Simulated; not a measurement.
## CoS2 monolayer: parallel and opposed starts

Several magnetic starts are tried on CoS2 monolayer.

Program: an electronic-structure code. Level of theory: PBE with U = 3.15 eV on Co d; plane waves, collinear spin, no spin–orbit coupling. Results are calculated unless marked as measured.

## (1) Set-up

The cell holds 3 atoms: 1 Co and 2 S. Its edges and angles: a = 3.210 Å, b = 3.210 Å, c = 17.539 Å, α = 90.0°, β = 90.0°, γ = 120.0°. It derives from CoS2. one layer cut from the bulk crystal, unrelaxed, 15 A of vacuum. Vacuum lies along c.

The cell comes from a database of computed structures, and need not be the one that the compound takes in experiment.

## (2) A first run with parallel moments

One run in the crystal's own cell, under PBE with U = 3.15 eV on Co d, shows which elements keep a moment. Transition or f elements with 0.3 μB or more enter the spin model; moments induced on other atoms do not.

File input.yaml:

```yaml
crystal:
  lattice:
    - [3.209725853, 0.0, 0.0]
    - [-1.604862926, 2.779704128, 0.0]
    - [0.0, 0.0, 17.538735]
  atoms:
    - { symbol: Co, position: [0.0, 0.0, 0.5], spin: 3.0 }
    - { symbol: S, position: [0.333333333, 0.666666667, 0.572375] }
    - { symbol: S, position: [0.666666667, 0.333333333, 0.427625] }
magnetization:
  spin_polarized: true
kpoints:
  mp_grid: { grid: [9, 9, 1] }
hamiltonian:
  xc: pbe
  hubbard: { sites: [{ species: Co, l: d, u_eff: 3.15 }] }
scf:
  occupations: { method: fermi_dirac, width: 0.05 }
output:
  eigenvalues: true
```

Launch:

```console
$ dft run input.yaml --threads 2 --pin off --max-ram 5120MiB --backend cpu --events-out ev --progress --plain --runs-dir out
```

Numbers of over 12 decimals in the logs are rounded to 6 here.

What it wrote:

```text
Co: projections on atomic orbitals take those of the free atom [Ne] 3s2 3p6 3d7 4s2, of charge +0.00 (hamiltonian.pseudopotentials.projection_atoms); the dataset's partial waves leave at most 1.4e-6 of an orbital's norm unspanned inside its sphere
S: projections on atomic orbitals take those of the free atom [Ne] 3s2 3p4, of charge +0.00 (hamiltonian.pseudopotentials.projection_atoms); the dataset's partial waves leave at most 1.6e-7 of an orbital's norm unspanned inside its sphere
Engine: dft, aarch64-unknown-linux-gnu
Pseudopotentials: kind: paw
Pseudopotential: Co, paw, valence charge 17, recommended cutoff 420 eV (normal), Co.paw
Pseudopotential: S, paw, valence charge 6, recommended cutoff 420 eV (normal), S.paw
Functional definition: PBE
  parameter kappa = 0.804
  parameter beta = 0.066725
  exchange = pbe_x(kappa = kappa, mu = beta*pi^2/3)
  correlation = pbe_c(beta = beta)
Crystal: 3 atoms, lattice volume = 156.482 Å³
Basis set: ecut = 420 eV, 3119 PW (Γ)
Bands: 20, of which v1, the nominal top of the filled ones, is band 15 counted from 1 (14 counted from 0)
Symmetry: 12 space group operations
Space group: P-3m1 (ITA 164), of the structure as read, at distance tolerance 5.4e-5 Å
Magnetic group: BNS 164.85 (UNI 1315), of the structure as read, at distance tolerance 5.4e-5 Å
k-points: 12 of 81
Non-local potential: Co, projectors of the file, l = 0: 3, l = 1: 2, l = 2: 3, l = 3: 1
Non-local potential: S, projectors of the file, l = 0: 2, l = 1: 2, l = 2: 2
PAW form: soft (Blöchl's): semilocal exchange-correlation on the pseudo side does not see the compensation charge
PAW one-centre angular grid: Co, 590 points (default); XC on 64 Gauss nodes
PAW one-centre angular grid: S, 110 points (default); XC on 64 Gauss nodes
Initial density: superposition of atomic densities (neutral atoms: chi_scale 0, normalization atom)
Starting moments: Σ|m| = 3 μB on 1 of 3 sites
Initial wavefunctions: pseudopotential atomic-orbital guess
Functional: x = pbe(κ = 0.804, μ = 0.219515), c = pbe(β = 0.066725)
SCF iter   1: F=—  HF=-6927.598082 eV  |F-HF|=—  |Δ(HF+E_count)|=         —  Δρ=5.77e-2 (↑2.78e-2 ↓5.77e-2)  dr2=3.14e0  dr2_m=2.48e0  M=1.357 μB ∫|m|=1.756 μB  β_m=0.30  ethr=3.10e-3  ⟨swp⟩=9.9  Hψ=3275  notcnv=0
preconditioner: auto → none  [metal: Δε(μ)=0.070 eV  Ē_g=10.044 eV  σ=0.050 eV  W_gap=0.32  n_scr=10 (ndim 8)  ℏωp=13.6 eV  f_vac=0.649  D(μ)=2.93/eV (n_scr^D=10)  sad-step TF]
SCF iter   2: F=—  HF=-6927.925254 eV  |F-HF|=—  |Δ(HF+E_count)|=   3.27e-1  Δρ=3.79e-2 (↑3.79e-2 ↓1.32e-2)  dr2=1.20e0  dr2_m=6.76e-1  M=1.636 μB ∫|m|=1.963 μB  β_m=0.30  ethr=3.10e-3  ⟨swp⟩=2.6  Hψ=964  notcnv=0  defer=13
[...]
SCF 1 converged in 29 iterations: F = -6928.860228 eV  dr2 = 5.81e-10
[...]
Starting moments: Σ|m| = 3 μB on 1 of 3 sites; this step starts from the density that it was given
[...]
an SCF towards Hund's moment on open shells that bore less, with the run's symmetry operations kept, reached no lower state that the run goes on to. This is no proof of a minimum
Symmetry: 1 space group operations
k-points: 41 of 81 (time reversal used)
[...]
an SCF from ferromagnetic starting moments (3.00, 0.00, 0.00 Bohr magnetons, atom by atom) was given up at its iteration 14, 0.42 meV above the state that the run had reached, since its moments had collapsed: that state stands; the SCF set out from the atoms and, under a Hubbard term, can stand on another filling of the shells than the run's state, so that by this SCF it is not known whether that order lies lower
WARN: the starting moments were not kept: the SCF closed with an absolute magnetisation of 1.7e-5 μB, where they sum to 3 μB in size (1 site). That is at most 0.1 of that sum. Measured as dr2_m measures the in/out step, that magnetisation stands 6.8e-11 eV from none, at or under the dr2_threshold of 1.0e-7 eV: it is no larger than a step whose dr2_m would equal this threshold. The system may hold no moment; this SCF  [...]
SCF converged after 29 iterations
Magnetization: -0.0000 μB (14.5000 up, 14.5000 down)
Absolute magnetization: 0.0000 μB (∫|ρ↑−ρ↓|, with the PAW one-centre terms)
Spin contamination: 0.0000 ħ² per cell (⟨S²⟩ above its minimum at these occupations)
Per-site moments (μB) at R_I (Å): [(3.6679258010846863e-6, 0.926556), (-4.119113003707858e-6, 0.926556), (-4.119113003712721e-6, 0.926556)]
Free energy (F): -6928.860228 eV
Harris-Foulkes:  -6928.860228 eV  (|F-HF|=5.15e-10)
Internal energy: -6928.842907 eV  (E = F + TS)
E sigma→0 (E₀):  -6928.851567 eV
Entropy (-TS):   -0.017321 eV (-5.774 meV/atom)
Fermi energy:    -1.756277 eV
--- Per-component energies (eV) ---
  E_band       = -673.697216
  E_kinetic    = 667.155659
  E_local      = -20485.249373  (includes V_loc(G=0)·N_el)
  E_nonlocal   = 513.157515
  E_hartree    = 9758.892571
  E_xc         = -352.343301
  E_vxc        = -378.965310  (∫ρ·V_xc dr)
  E_hubbard    = 2.051406  (on-site DFT+U / exact-exchange correction)
  E_vhub       = -8.200036  (the Hubbard potential's part of the band-sum identity)
  E_paw        = -2716.269793  (= ΣΔE_a)
  E_vpaw       = -499.377837  (= ΣTr[D̂ρ^β])
  E_aug_tail   = 0.000094  (compensation charges beyond the density's cutoff)
  E_ewald      = 5683.762314
  E_smearing   = -0.017321  (= −TS)
  E_closure    = 0.000000  (closes the sum)
  Σ components = -6928.860228   (vs F -6928.860228, Δ=0.00e0)
--- Band table (eV; the first three rows and the last of 24) ---
  k-point 0 ↑: bands = [... 11 lower, -2.6692, -2.4593, -0.8725, -0.8725, 1.4836, 1.4836, 3.9761, 4.2846, ... 1 higher]
  k-point 1 ↑: bands = [... 11 lower, -2.8191, -2.1815, -1.3323, -0.9667, 0.8474, 1.3464, 4.2252, 4.5023, ... 1 higher]
  k-point 2 ↑: bands = [... 11 lower, -3.1259, -2.0230, -1.9174, -1.3473, 0.2068, 1.1747, 4.8715, 5.0842, ... 1 higher]
  k-point 11 ↓: bands = [... 11 lower, -4.0193, -3.3077, -2.3738, -2.3738, 0.3517, 0.3517, 5.8089, 7.3224, ... 1 higher]
Occupation matrices written to <dir>
```

The job ended after 24 s (2 threads of Arm Neoverse V2, shared host; peak memory 0.55 GiB).

Reading the cycles: dr2 is the Hartree energy of the density residual (eV), the measure of convergence; HF is the Harris–Foulkes estimate of the energy, which meets the free energy F at convergence.

No atom keeps a moment above 0.05 μB.

The run ends non-magnetic; no element reaches 0.3 μB.

## (3) Parallel start

The parallel start is run again with a narrower occupation width, which is kinder to small moments.

input.yaml: that of step 2 with these lines changed.

```diff
@@ -17,3 +17,3 @@
 scf:
-  occupations: { method: fermi_dirac, width: 0.05 }
+  occupations: { method: fermi_dirac, width: 0.04 }
 output:
```

What it wrote:

```text
[...]
Crystal: 3 atoms, lattice volume = 156.482 Å³
Basis set: ecut = 420 eV, 3119 PW (Γ)
Bands: 20, of which v1, the nominal top of the filled ones, is band 15 counted from 1 (14 counted from 0)
Symmetry: 12 space group operations
[...]
k-points: 12 of 81
[...]
Starting moments: Σ|m| = 3 μB on 1 of 3 sites
[...]
SCF iter   1: F=—  HF=-6927.593699 eV  |F-HF|=—  |Δ(HF+E_count)|=         —  Δρ=5.73e-2 (↑2.76e-2 ↓5.73e-2)  dr2=3.10e0  dr2_m=2.44e0  M=1.372 μB ∫|m|=1.758 μB  β_m=0.30  ethr=3.10e-3  ⟨swp⟩=10.1  Hψ=3297  notcnv=0
[...]
SCF iter  29: F=-6928.857126 eV  HF=-6928.857126 eV  |F-HF|=1.64e-10  |Δ(HF+E_count)|=  2.20e-10  Δρ=2.10e-7 (↑2.10e-7 ↓1.93e-7)  dr2=2.05e-10  dr2_m=9.32e-12  M=-0.000 μB ∫|m|=0.000 μB  ethr=5.61e-12  ⟨swp⟩=1.0  Hψ=1222  notcnv=0
SCF 1 converged in 29 iterations: F = -6928.857126 eV  dr2 = 2.05e-10
[...]
Symmetry: 1 space group operations
k-points: 41 of 81 (time reversal used)
[...]
SCF converged after 29 iterations
Magnetization: -0.0000 μB (14.5000 up, 14.5000 down)
Absolute magnetization: 0.0000 μB (∫|ρ↑−ρ↓|, with the PAW one-centre terms)
[...]
Per-site moments (μB) at R_I (Å): [(1.9332902673321302e-6, 0.926556), (-2.8643475451442987e-6, 0.926556), (-2.8643475451832063e-6, 0.926556)]
Free energy (F): -6928.857126 eV
[...]
Internal energy: -6928.846171 eV  (E = F + TS)
E sigma→0 (E₀):  -6928.851649 eV
Entropy (-TS):   -0.010955 eV (-3.652 meV/atom)
Fermi energy:    -1.756631 eV
[...]
--- Band table (eV; the first three rows and the last of 24) ---
  k-point 0 ↑: bands = [... 11 lower, -2.6697, -2.4601, -0.8740, -0.8740, 1.4827, 1.4827, 3.9764, 4.2848, ... 1 higher]
  k-point 1 ↑: bands = [... 11 lower, -2.8198, -2.1822, -1.3335, -0.9681, 0.8466, 1.3456, 4.2254, 4.5025, ... 1 higher]
  k-point 2 ↑: bands = [... 11 lower, -3.1266, -2.0238, -1.9183, -1.3487, 0.2064, 1.1740, 4.8716, 5.0844, ... 1 higher]
  k-point 11 ↓: bands = [... 11 lower, -4.0199, -3.3084, -2.3746, -2.3746, 0.3514, 0.3514, 5.8082, 7.3218, ... 1 higher]
Occupation matrices written to <dir>
```

Elapsed: 23 s, on 2 threads; peak memory 0.54 GiB.

No atom keeps a moment above 0.05 μB.

The run ends non-magnetic.

## (4) Compensated q=(0,1/2,0) +− start

Some crystals lose a parallel moment but keep an opposed one, so this pattern is tried.

input.yaml, the sections that differ from step 3:

```yaml
crystal:
  lattice:
    - [3.209725853, 0.0, 0.0]
    - [-3.209725852, 5.559408256, 0.0]
    - [0.0, 0.0, 17.538735]
  atoms:
    - { symbol: Co, position: [0.0, 0.0, 0.5], spin: 3.0 }
    - { symbol: Co, position: [0.0, 0.5, 0.5], spin: -3.0 }
    - { symbol: S, position: [0.333333333, 0.3333333335, 0.572375] }
    - { symbol: S, position: [0.333333333, 0.8333333335, 0.572375] }
    - { symbol: S, position: [0.666666667, 0.1666666665, 0.427625] }
    - { symbol: S, position: [0.666666667, 0.6666666665, 0.427625] }
kpoints:
  mp_grid: { grid: [10, 5, 1] }
output:
  eigenvalues: true
  write_density: true
  write_potential: true
  elf: true
  volumetric_format: npy
# magnetization, hamiltonian, scf: as in step 3
```

What it wrote:

```text
[...]
Crystal: 6 atoms, lattice volume = 312.964 Å³
Basis set: ecut = 420 eV, 6179 PW (Γ)
Bands: 39, of which v1, the nominal top of the filled ones, is band 29 counted from 1 (28 counted from 0)
Symmetry: 4 space group operations
[...]
k-points: 18 of 50
[...]
Starting moments: Σ|m| = 6 μB on 2 of 6 sites
[...]
k-point 1 ↑: bands = [... 25 lower, -2.4282, -2.4106, -2.2228, -1.2634, -0.9471, 0.8584, 0.9439, 1.1304, ... 6 higher]
  k-point 2 ↑: bands = [... 25 lower, -2.1063, -1.9888, -1.8191, -1.7784, -1.2456, 0.2473, 0.4039, 1.1337, ... 6 higher]
  k-point 17 ↓: bands = [... 25 lower, -2.8948, -2.7794, -2.7794, -2.0520, -2.0520, 0.0567, 0.0567, 0.9484, ... 6 higher]
Occupation matrices written to <dir>
[key lines of the parts left out:]
SCF converged after 42 iterations
Magnetization: -0.0000 μB (29.0000 up, 29.0000 down)
Free energy (F): -13857.709658 eV
Fermi energy:    -1.754548 eV
```

Elapsed: 2.8 min, on 2 threads; peak memory 1.2 GiB; 5.6 min of CPU time.

No atom keeps a moment above 0.05 μB.

The run ends non-magnetic.

## (5) Summary of results

- start “parallel +”: non-magnetic
- start “compensated q=(0,1/2,0) +−”: non-magnetic

In words: CoS2 monolayer keeps no moment at this level from any start that finished.

[Logs and program files are shortened in this print: banners, set-up blocks, solver, clock and traceback lines can be left out without a mark of their own.]

[Logs are printed without paths, hosts, clocks, repeated set-up lines and the standing remarks that a program may print on its own settings, such as how far it seeks lower states.]

[Hosts, paths, dates, database ids (printed as entryN), source tags and the programs' standing remarks are cut or masked in the printed files.]

[Where a cell is said to come from a database of computed structures, the database is the Materials Project.]
